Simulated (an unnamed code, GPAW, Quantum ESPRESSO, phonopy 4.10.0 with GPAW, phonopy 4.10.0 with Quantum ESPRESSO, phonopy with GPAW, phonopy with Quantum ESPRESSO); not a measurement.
## LiMg (Pm-3m): what a setting does to phonons from forces

Wanted: convergence of finite-displacement phonons of LiMg (Pm-3m).

Method: DFT LDA, plane waves, GBRV ultrasoft pseudopotentials (first level), in Quantum ESPRESSO 7.5.

### 1. Set-up

It takes space group Pm-3m (No. 221, cubic). The conventional cell has a = 3.415 Å, b = 3.415 Å, c = 3.415 Å, α = 90.00°, β = 90.00°, γ = 90.00°. Nearest to Li lie 8 Mg at 2.96 Å. Nearest to Mg lie 8 Li at 2.96 Å. Farther neighbours are not listed.

### 2. A probe with smearing

A cheap run with smearing and empty bands tells whether the crystal has a gap, which sets the smearing width and the k meshes later on.

This step: DFT LDA, scalar-relativistic, plane waves, PAW; PAW set soft_1 (unnamed code).

Contents of input.yaml:

```yaml
crystal:
  lattice:
    - [3.415326, 0.0, 0.0]
    - [0.0, 3.415326, 0.0]
    - [0.0, 0.0, 3.415326]
  atoms:
    - { symbol: Li, position: [0.0, 0.0, 0.0] }
    - { symbol: Mg, position: [0.5, 0.5, 0.5] }
kpoints:
  mp_grid: { grid: [6, 6, 6] }
hamiltonian:
  xc: lda
  pseudopotentials: { kind: paw, paw: { folder: soft_1 }, xc_functional: pbe }
scf:
  occupations: { method: gaussian, width: 0.1 }
output:
  forces: true
  stress: true
  eigenvalues: true
```

The run is started by

```sh
> dft run input.yaml --threads 2 --pin off --max-ram 5120MiB --backend cpu --events-out ev --progress --plain --runs-dir out
```

Numbers of over 12 decimals in the logs are rounded to 6 here.

Output:

```text
Engine: dft, aarch64-unknown-linux-gnu
Pseudopotentials: kind: paw
Pseudopotential: Li, paw, valence charge 3, recommended cutoff 420 eV (normal), soft_1/Li.paw
Pseudopotential: Mg, paw, valence charge 10, recommended cutoff 420 eV (normal), soft_1/Mg.paw
Functional definition: SPW92
  exchange = slater_x
  correlation = pw_c
Crystal: 2 atoms, lattice volume = 39.838 Å³
Basis set: ecut = 420 eV, 751 PW (Γ)
Bands: 11, of which v1, the nominal top of the filled ones, is band 7 counted from 1 (6 counted from 0)
Symmetry: 48 space group operations
Space group: Pm-3m (ITA 221), of the structure as read, at distance tolerance 3.4e-5 Å
k-points: 20 of 216
Non-local potential: Li, projectors of the file, l = 0: 3, l = 1: 2, l = 2: 1
Non-local potential: Mg, projectors of the file, l = 0: 3, l = 1: 2, l = 2: 1
PAW form: soft (Blöchl's): semilocal exchange-correlation on the pseudo side does not see the compensation charge
[...]
E_ewald      = -753.393395
  E_core_change = 0.150479  (= ΣΔE_core)
  E_smearing   = -0.007622  (= −TS)
  E_closure    = -0.000000  (closes the sum)
  Σ components = -2103.333056   (vs F -2103.333056, Δ=0.00e0)
--- Forces (eV/Å), atoms counted from 1 ---
  atom   1  Li    -0.00000000     0.00000000    -0.00000000
  atom   2  Mg     0.00000000    -0.00000000    -0.00000000
  max |Σ_I F_I| component: 6.72e-29 eV/Å
--- Stress (GPa, compression-positive) ---
       -1.267570      -0.000000       0.000000
       -0.000000      -1.267570       0.000000
        0.000000      -0.000000      -1.267570
  P = ⅓ Tr σ = -1.2676 GPa (-12.676 kbar)
--- Band table (eV; the first three rows and the last of 20) ---
  k-point 0: bands = [... 3 lower, -39.0087, -39.0087, -1.9710, 8.6339, 8.6339, 8.6339, 9.5685, 9.5685]
  k-point 1: bands = [... 3 lower, -39.0085, -39.0085, -1.6612, 5.8952, 8.9519, 8.9519, 9.9075, 12.3230]
  k-point 2: bands = [... 3 lower, -39.0082, -39.0082, -0.7621, 3.2421, 9.8891, 9.8891, 10.8878, 13.9437]
  k-point 19: bands = [... 3 lower, -39.0150, -39.0150, 5.9121, 5.9121, 5.9121, 6.2163, 6.2163, 6.2163]
[key lines of the parts left out:]
SCF converged after 6 iterations
Free energy (F): -2103.333056 eV
Fermi energy:    3.639957 eV
```

The job ended after 0.46 s (2 threads of Arm Neoverse V1, shared host; peak memory 0.24 GiB).

Numbers from this step:

```yaml
pressure: -1.268 GPa
volume_per_atom: 19.92 Å³
gap_on_the_k_mesh: 0 eV
```

No gap opens on this mesh, so smearing is kept; the start stands at -1.3 GPa.

### 3. The level's own cell, Quantum ESPRESSO LDA

A level has its own equilibrium cell, which is sought here; levels that aren't relaxed below take the first one's cell. Plane waves with GBRV ultrasoft potentials: the basis doesn't move with the atoms and converges with the cutoff.

This step: DFT LDA, plane waves, GBRV ultrasoft pseudopotentials (Quantum ESPRESSO 7.5).

Contents of relax.py:

```python
import os
import numpy as np
from ase.io import read, write
from ase.calculators.espresso import Espresso, EspressoProfile
from ase.constraints import FixSymmetry
from ase.optimize import BFGS
from ase.filters import FrechetCellFilter

def calculator(label):
    return Espresso(profile=EspressoProfile(command='mpirun -n 2 pw.x -nk 2', pseudo_dir=os.path.abspath('pseudo')), directory=label,
                    pseudopotentials={'Li': 'Li.upf', 'Mg': 'Mg.upf'}, kpts=(12, 12, 12),
                    input_data=dict(ecutwfc=61.0, ecutrho=366.0, occupations='smearing', smearing='fd', degauss=0.00735, conv_thr=1e-10,
                                    mixing_beta=0.7, electron_maxstep=200, tprnfor=True, tstress=True))

atoms = read('POSCAR')
atoms.set_constraint(FixSymmetry(atoms, symprec=1e-3))
atoms.calc = calculator('relax')
opt = BFGS(FrechetCellFilter(atoms), trajectory='relax.traj')
if not opt.run(fmax=0.002, steps=80):
    raise RuntimeError('relaxation not converged')
print('cell', atoms.cell.cellpar().round(4), 'volume per atom', round(atoms.get_volume() / len(atoms), 4))
```

Contents of POSCAR:

```
Li Mg
 1.0000000000000000
     3.4153259999999999    0.0000000000000000    0.0000000000000000
     0.0000000000000000    3.4153259999999999    0.0000000000000000
     0.0000000000000000    0.0000000000000000    3.4153259999999999
 Li  Mg 
   1   1
Direct
  0.0000000000000000  0.0000000000000000  0.0000000000000000
  0.4999999999999999  0.4999999999999999  0.4999999999999999
```

The run is started by

```sh
> python relax.py
```

Output:

```text
[clock times left out]
Step          Energy          fmax
BFGS:    0    -1896.206869        0.165092
BFGS:    1    -1896.207990        0.153939
BFGS:    2    -1896.215281        0.002638
BFGS:    3    -1896.215285        0.000000
cell [ 3.3571  3.3571  3.3571 90.     90.     90.    ] volume per atom 18.9183
```

Step by step:

| step | energy less that of the first step (eV) | volume (Å³) |
| --- | --- | --- |
| 1 | 0.0000 | 39.84 |
| 2 | -0.0011 | 39.70 |
| 3 | -0.0084 | 37.81 |
| 4 | -0.0084 | 37.84 |

| conventional cell, symmetrised | before | after | change |
| --- | --- | --- | --- |
| a (Å) | 3.415 | 3.357 | -1.7 % |
| b (Å) | 3.415 | 3.357 | -1.7 % |
| c (Å) | 3.415 | 3.357 | -1.7 % |
| volume (Å³/atom) | 19.92 | 18.92 | -5.0 % |

Final coordinates:

```xyz
2
Lattice="3.3571 0.0000 0.0000 0.0000 3.3571 0.0000 0.0000 0.0000 3.3571" Properties=species:S:1:pos:R:3 pbc="T T T"
Li    0.0000    0.0000    0.0000
Mg    1.6786    1.6786    1.6786
```

Numbers from this step:

- volume per atom: 18.92 Å³

The cutoff is raised for this step, since the stress converges more slowly than the forces and a low one would shrink the cell.

### 4. Forces on displaced atoms, Quantum ESPRESSO LDA (own cell)

At the zone centre all cells move alike, so single atoms of the unit cell are moved, by 0.02 Å along the few directions that symmetry leaves unlike. A plane-wave run of another program serves as the yardstick of the series.

Contents of forces.py:

```python
import os
import numpy as np
from ase.io import read, write
from ase.calculators.espresso import Espresso, EspressoProfile
from glob import glob

def calculator(label):
    return Espresso(profile=EspressoProfile(command='mpirun -n 2 pw.x -nk 2', pseudo_dir=os.path.abspath('pseudo')), directory=label,
                    pseudopotentials={'Li': 'Li.upf', 'Mg': 'Mg.upf'}, kpts=(12, 12, 12),
                    input_data=dict(ecutwfc=45.0, ecutrho=270.0, occupations='smearing', smearing='fd', degauss=0.00735, conv_thr=1e-10,
                                    mixing_beta=0.7, electron_maxstep=200, tprnfor=True, tstress=False))

forces = []
for name in sorted(glob('POSCAR-*')):
    atoms = read(name, format='vasp')
    atoms.calc = calculator(name.replace('POSCAR', 'disp'))
    forces.append(atoms.get_forces())
    print(name, 'energy', round(atoms.get_potential_energy(), 6), 'eV  largest force', round(float(abs(forces[-1]).max()), 5), 'eV/A', flush=True)
np.save('forces.npy', np.array(forces))
```

Contents of POSCAR:

```
Li Mg
 1.0000000000000000
     3.3571474000000001    0.0000000000000000    0.0000000000000000
     0.0000000000000000    3.3571474000000001    0.0000000000000000
     0.0000000000000000    0.0000000000000000    3.3571474000000001
 Li  Mg 
   1   1
Direct
  0.0000000000000000  0.0000000000000000  0.0000000000000000
  0.5000000000000000  0.5000000000000000  0.5000000000000000
```

Contents of displace.py:

```python
import phonopy
from phonopy.interface.calculator import read_crystal_structure, write_supercells_with_displacements

cell, info = read_crystal_structure('POSCAR', interface_mode='vasp')
ph = phonopy.Phonopy(cell, supercell_matrix=[1, 1, 1], primitive_matrix='P')
ph.generate_displacements(distance=0.02)
write_supercells_with_displacements('vasp', ph.supercell, ph.supercells_with_displacements)
ph.save('phonopy_disp.yaml')
print(len(ph.supercells_with_displacements), 'displaced supercells of', len(ph.supercell), 'atoms')
```

The run is started by

```sh
> python displace.py
> python forces.py
```

Output:

```text
POSCAR-001 energy -1896.211739 eV  largest force 0.04366 eV/A
POSCAR-002 energy -1896.211707 eV  largest force 0.04363 eV/A
```

The largest force component is 0.044 eV/Å. The forces are taken at 45 Ry, well under the cutoff of the relaxation, so they carry a larger basis error.

### 5. From forces to phonons, Quantum ESPRESSO LDA (own cell)

Forces over shifts give the constants, symmetry fills in the rest, and the drift of the forces is removed so that the acoustic modes vanish at Γ.

Contents of phonons.py:

```python
import numpy as np
import phonopy

ph = phonopy.load('phonopy_disp.yaml', produce_fc=False, is_nac=False)
f = np.load('forces.npy')
ph.forces = f - f.mean(axis=1, keepdims=True)
ph.produce_force_constants()
ph.symmetrize_force_constants()
ph.run_qpoints([[0, 0, 0]])
print('THz', np.round(ph.qpoints.frequencies[0], 3))
ph.set_irreps([0, 0, 0], degeneracy_tolerance=0.05)
ph.show_irreps()
```

The run is started by

```sh
> python phonons.py
```

Output:

```text
THz [-0.    -0.     0.     9.939  9.939  9.939]

-------------------------------
  Irreducible representations
-------------------------------
q-point: [0. 0. 0.]
Point group: m-3m
Point group at q-point: m-3m

Original rotation matrices:

     1         2         3         4         5         6
 --------  --------  --------  --------  --------  --------
  1  0  0  -1  0  0   0 -1  0   0  1  0  -1  0  0   1  0  0
  0  1  0   0 -1  0   1  0  0  -1  0  0   0 -1  0   0  1  0
  0  0  1   0  0 -1   0  0  1   0  0 -1   0  0  1   0  0 -1

     7         8         9        10        11        12
 --------  --------  --------  --------  --------  --------
  0  1  0   0 -1  0   1  0  0  -1  0  0   0 -1  0   0  1  0
 -1  0  0   1  0  0   0 -1  0   0  1  0  -1  0  0   1  0  0
  0  0  1   0  0 -1   0  0 -1   0  0  1   0  0 -1   0  0  1

    13        14        15        16        17        18
 --------  --------  --------  --------  --------  --------
 -1  0  0   1  0  0   0  1  0   0 -1  0   0  0  1   0  0 -1
  0  1  0   0 -1  0   1  0  0  -1  0  0   1  0  0  -1  0  0
  0  0 -1   0  0  1   0  0 -1   0  0  1   0  1  0   0 -1  0

    19        20        21        22        23        24
 --------  --------  --------  --------  --------  --------
  0  0  1   0  0 -1   0  0  1   0  0 -1   0  0  1   0  0 -1
  0 -1  0   0  1  0  -1  0  0   1  0  0   0  1  0   0 -1  0
  1  0  0  -1  0  0   0 -1  0   0  1  0  -1  0  0   1  0  0

    25        26        27        28        29        30
 --------  --------  --------  --------  --------  --------
  0  0 -1   0  0  1   0  0 -1   0  0  1   0  0 -1   0  0  1
  1  0  0  -1  0  0   0 -1  0   0  1  0  -1  0  0   1  0  0
  0 -1  0   0  1  0  -1  0  0   1  0  0   0  1  0   0 -1  0

    31        32        33        34        35        36
 --------  --------  --------  --------  --------  --------
  0  0 -1   0  0  1   0  1  0   0 -1  0   1  0  0  -1  0  0
[...]
37        38        39        40        41        42
 --------  --------  --------  --------  --------  --------
[...]
43        44        45        46        47        48
 --------  --------  --------  --------  --------  --------
[...]
Transformation matrix:

 1.000  0.000  0.000
 0.000  1.000  0.000
 0.000  0.000  1.000

Rotation matrices after transformation matrix:

     E         i        C4        S4       C4^2       sgh
 --------  --------  --------  --------  --------  --------
[...]
C4        S4       C4^2       sgh       C2        sgd
 --------  --------  --------  --------  --------  --------
[...]
C4^2       sgh       C2        sgd       C3        S6
 --------  --------  --------  --------  --------  --------
[...]
C2        sgd       C3        S6        C4        S4
 --------  --------  --------  --------  --------  --------
[...]
C3        S6        C2        sgd       C3        S6
 --------  --------  --------  --------  --------  --------
[...]
C4        S4        C3        S6        C4        S4
 --------  --------  --------  --------  --------  --------
[...]
0  1  0   0 -1  0   0  0  1   0  0 -1   0  0  1   0  0 -1
  1  0  0  -1  0  0   1  0  0  -1  0  0   0 -1  0   0  1  0

    C3        S6        C2        sgd       C3        S6
 --------  --------  --------  --------  --------  --------
  0 -1  0   0  1  0  -1  0  0   1  0  0   0 -1  0   0  1  0
  0  0  1   0  0 -1   0  0  1   0  0 -1   0  0 -1   0  0  1
 -1  0  0   1  0  0   0  1  0   0 -1  0   1  0  0  -1  0  0

    C2        sgd       C3        S6        C4        S4
 --------  --------  --------  --------  --------  --------
 -1  0  0   1  0  0   0  1  0   0 -1  0   1  0  0  -1  0  0
  0  0 -1   0  0  1   0  0 -1   0  0  1   0  0 -1   0  0  1
  0 -1  0   0  1  0  -1  0  0   1  0  0   0  1  0   0 -1  0

Character table:

  1 (  -0.000): T1u
    ( 3,   0.0) ( 3, 180.0) ( 1,   0.0) ( 1, 180.0) ( 1, 180.0) ( 1,   0.0)
    ( 1,   0.0) ( 1, 180.0) ( 1, 180.0) ( 1,   0.0) ( 1, 180.0) ( 1,   0.0)
    ( 1, 180.0) ( 1,   0.0) ( 1, 180.0) ( 1,   0.0) ( 0,   0.0) ( 0,   0.0)
    ( 1, 180.0) ( 1,   0.0) ( 0,   0.0) ( 0,   0.0) ( 1,   0.0) ( 1, 180.0)
    ( 0,   0.0) ( 0,   0.0) ( 1, 180.0) ( 1,   0.0) ( 0,   0.0) ( 0,   0.0)
    ( 1,   0.0) ( 1, 180.0) ( 0,   0.0) ( 0,   0.0) ( 1,   0.0) ( 1, 180.0)
    ( 0,   0.0) ( 0,   0.0) ( 1, 180.0) ( 1,   0.0) ( 0,   0.0) ( 0,   0.0)
    ( 1, 180.0) ( 1,   0.0) ( 0,   0.0) ( 0,   0.0) ( 1,   0.0) ( 1, 180.0)

  4 (   9.939): T1u
    ( 3,   0.0) ( 3, 180.0) ( 1,   0.0) ( 1, 180.0) ( 1, 180.0) ( 1,   0.0)
    ( 1,   0.0) ( 1, 180.0) ( 1, 180.0) ( 1,   0.0) ( 1, 180.0) ( 1,   0.0)
    ( 1, 180.0) ( 1,   0.0) ( 1, 180.0) ( 1,   0.0) ( 0,   0.0) ( 0,   0.0)
    ( 1, 180.0) ( 1,   0.0) ( 0,   0.0) ( 0,   0.0) ( 1,   0.0) ( 1, 180.0)
    ( 0,   0.0) ( 0,   0.0) ( 1, 180.0) ( 1,   0.0) ( 0,   0.0) ( 0,   0.0)
    ( 1,   0.0) ( 1, 180.0) ( 0,   0.0) ( 0,   0.0) ( 1,   0.0) ( 1, 180.0)
    ( 0,   0.0) ( 0,   0.0) ( 1, 180.0) ( 1,   0.0) ( 0,   0.0) ( 0,   0.0)
    ( 1, 180.0) ( 1,   0.0) ( 0,   0.0) ( 0,   0.0) ( 1,   0.0) ( 1, 180.0)
```

Worked out from the results:

```yaml
highest_optical_zone_centre_mode_no_lo_to_term: 331.5 cm⁻¹
lowest_optical_zone_centre_mode: 331.5 cm⁻¹
```

No LO-TO term; unit eigenvectors of the mass-weighted matrix. Modes at Γ, with each element's share of the kinetic energy:

```csv
mode,frequency (cm⁻¹),symmetry,Li %,Mg %
1,0.0,T1u,22,78
2,0.0,T1u,22,78
3,0.0,T1u,22,78
4,331.5,T1u,78,22
5,331.5,T1u,78,22
6,331.5,T1u,78,22
```

Displacements in mode 5 (331.5 cm⁻¹), the largest set to 1:
```
Li1  0.00  0.00  1.00
Mg2  0.00  0.00 -0.29
```

The lowest optical mode at Γ lies at 332 cm⁻¹.

### 6. Displaced cells, cutoff 800 eV

The cutoff sets the plane-wave basis or, with atomic orbitals, the real-space grid on which the energy ripples as atoms move; second derivatives magnify both errors, so it is scanned. Plane waves don't move with the atoms and converge with the cutoff; the PAW setups add fixed atomic parts.

This step: DFT LDA, scalar-relativistic, plane waves, GPAW PAW setups (GPAW 26.7.0).

Contents of forces.py:

```python
import os
import numpy as np
from ase.io import read, write
from gpaw import GPAW, PW, FermiDirac
from glob import glob
from ase.parallel import parprint, world

def calculator(label):
    return GPAW(mode=PW(800), xc='LDA', kpts={'size': (12, 12, 12), 'gamma': True}, occupations=FermiDirac(0.1),
                convergence={'forces': 1e-4, 'density': 1e-7}, maxiter=200, txt=label + '.txt')

forces = []
for name in sorted(glob('POSCAR-*')):
    atoms = read(name, format='vasp')
    atoms.calc = calculator(name.replace('POSCAR', 'disp'))
    forces.append(atoms.get_forces())
    parprint(name, 'energy', round(atoms.get_potential_energy(), 6), 'eV  largest force', round(float(abs(forces[-1]).max()), 5), 'eV/A', flush=True)
if world.rank == 0:
    np.save('forces.npy', np.array(forces))
```

POSCAR is that of step 4.

displace.py is that of step 4.

The run is started by

```sh
> python displace.py
> mpirun -n 2 gpaw python forces.py
```

Output:

```text
POSCAR-001 energy -4.078637 eV  largest force 0.04392 eV/A
POSCAR-002 energy -4.078637 eV  largest force 0.04392 eV/A
```

The largest force component is 0.044 eV/Å.

### 7. From forces to phonons, cutoff 800 eV

phonons.py is that of step 5.

The run is started by

```sh
> python phonons.py
```

Output:

```text
THz [0.   0.   0.   9.97 9.97 9.97]

-------------------------------
  Irreducible representations
-------------------------------
q-point: [0. 0. 0.]
Point group: m-3m
Point group at q-point: m-3m

Original rotation matrices:

     1         2         3         4         5         6
 --------  --------  --------  --------  --------  --------
  1  0  0  -1  0  0   0 -1  0   0  1  0  -1  0  0   1  0  0
  0  1  0   0 -1  0   1  0  0  -1  0  0   0 -1  0   0  1  0
  0  0  1   0  0 -1   0  0  1   0  0 -1   0  0  1   0  0 -1

     7         8         9        10        11        12
 --------  --------  --------  --------  --------  --------
[...]
13        14        15        16        17        18
 --------  --------  --------  --------  --------  --------
[...]
37        38        39        40        41        42
[...]
43        44        45        46        47        48
[...]
Transformation matrix:

 1.000  0.000  0.000
 0.000  1.000  0.000
 0.000  0.000  1.000

Rotation matrices after transformation matrix:

[...]
C4        S4       C4^2       sgh       C2        sgd
[...]
C4^2       sgh       C2        sgd       C3        S6
[...]
C2        sgd       C3        S6        C4        S4
[...]
C3        S6        C2        sgd       C3        S6
[...]
C4        S4        C3        S6        C4        S4
[...]
C3        S6        C2        sgd       C3        S6
 --------  --------  --------  --------  --------  --------
[...]
C2        sgd       C3        S6        C4        S4
 --------  --------  --------  --------  --------  --------
[...]
0  0 -1   0  0  1   0  0 -1   0  0  1   0  0 -1   0  0  1
  0 -1  0   0  1  0  -1  0  0   1  0  0   0  1  0   0 -1  0

Character table:

  1 (  -0.000): T1u
    ( 3,   0.0) ( 3, 180.0) ( 1,   0.0) ( 1, 180.0) ( 1, 180.0) ( 1,   0.0)
    ( 1,   0.0) ( 1, 180.0) ( 1, 180.0) ( 1,   0.0) ( 1, 180.0) ( 1,   0.0)
    ( 1, 180.0) ( 1,   0.0) ( 1, 180.0) ( 1,   0.0) ( 0,   0.0) ( 0,   0.0)
[...]
4 (   9.970): T1u
[...]
( 0,   0.0) ( 0,   0.0) ( 1, 180.0) ( 1,   0.0) ( 0,   0.0) ( 0,   0.0)
    ( 1, 180.0) ( 1,   0.0) ( 0,   0.0) ( 0,   0.0) ( 1,   0.0) ( 1, 180.0)
```

The highest optical mode goes from 331.5 cm⁻¹ in the first run to 332.6 cm⁻¹ in the same cell.

### 8. The two compared: Quantum ESPRESSO LDA GBRV ultrasoft 45 (own cell) and GPAW LDA 800

Modes are matched by rank at each shared wavevector, so modes of unlike symmetry can be paired where their order differs.

Numbers from this step:

```
root-mean-square difference : 1.03 cm⁻¹
largest difference          : 1.03 cm⁻¹
```

Mode numbers are those of the first run; the acoustic modes at Γ are left out. Frequencies side by side, by row:

```csv
q (reciprocal lattice),mode,Quantum ESPRESSO LDA GBRV ultrasoft 45 (own cell) (cm⁻¹),GPAW LDA 800 (cm⁻¹)
0 0 0,4,331.5,332.6
0 0 0,5,331.5,332.6
0 0 0,6,331.5,332.6
```

The largest difference on the solved modes is 1.03 cm⁻¹, 0.31 % of the first level's highest frequency.

### 9. Forces on displaced atoms, cutoff 200 eV

Edit forces.py of step 6 so:

```diff
@@ -8,3 +8,3 @@
 def calculator(label):
-    return GPAW(mode=PW(800), xc='LDA', kpts={'size': (12, 12, 12), 'gamma': True}, occupations=FermiDirac(0.1),
+    return GPAW(mode=PW(200), xc='LDA', kpts={'size': (12, 12, 12), 'gamma': True}, occupations=FermiDirac(0.1),
                 convergence={'forces': 1e-4, 'density': 1e-7}, maxiter=200, txt=label + '.txt')
```

POSCAR is that of step 6.

displace.py is that of step 6.

The run is started by

```sh
> python displace.py
> mpirun -n 2 gpaw python forces.py
```

Output:

```text
POSCAR-001 energy -3.648765 eV  largest force 0.04423 eV/A
POSCAR-002 energy -3.648765 eV  largest force 0.04423 eV/A
```

The largest force component is 0.044 eV/Å.

(Continued in part 2 of 2.)

[Host names and launcher messages were left out of these logs when they were recorded.]

[Logs are printed without paths, hosts, clocks, repeated set-up lines and the standing remarks that a program may print on its own settings, such as how far it seeks lower states.]

[Hosts, paths, dates, database ids (printed as entryN), source tags and the programs' standing remarks are cut or masked in the printed files.]
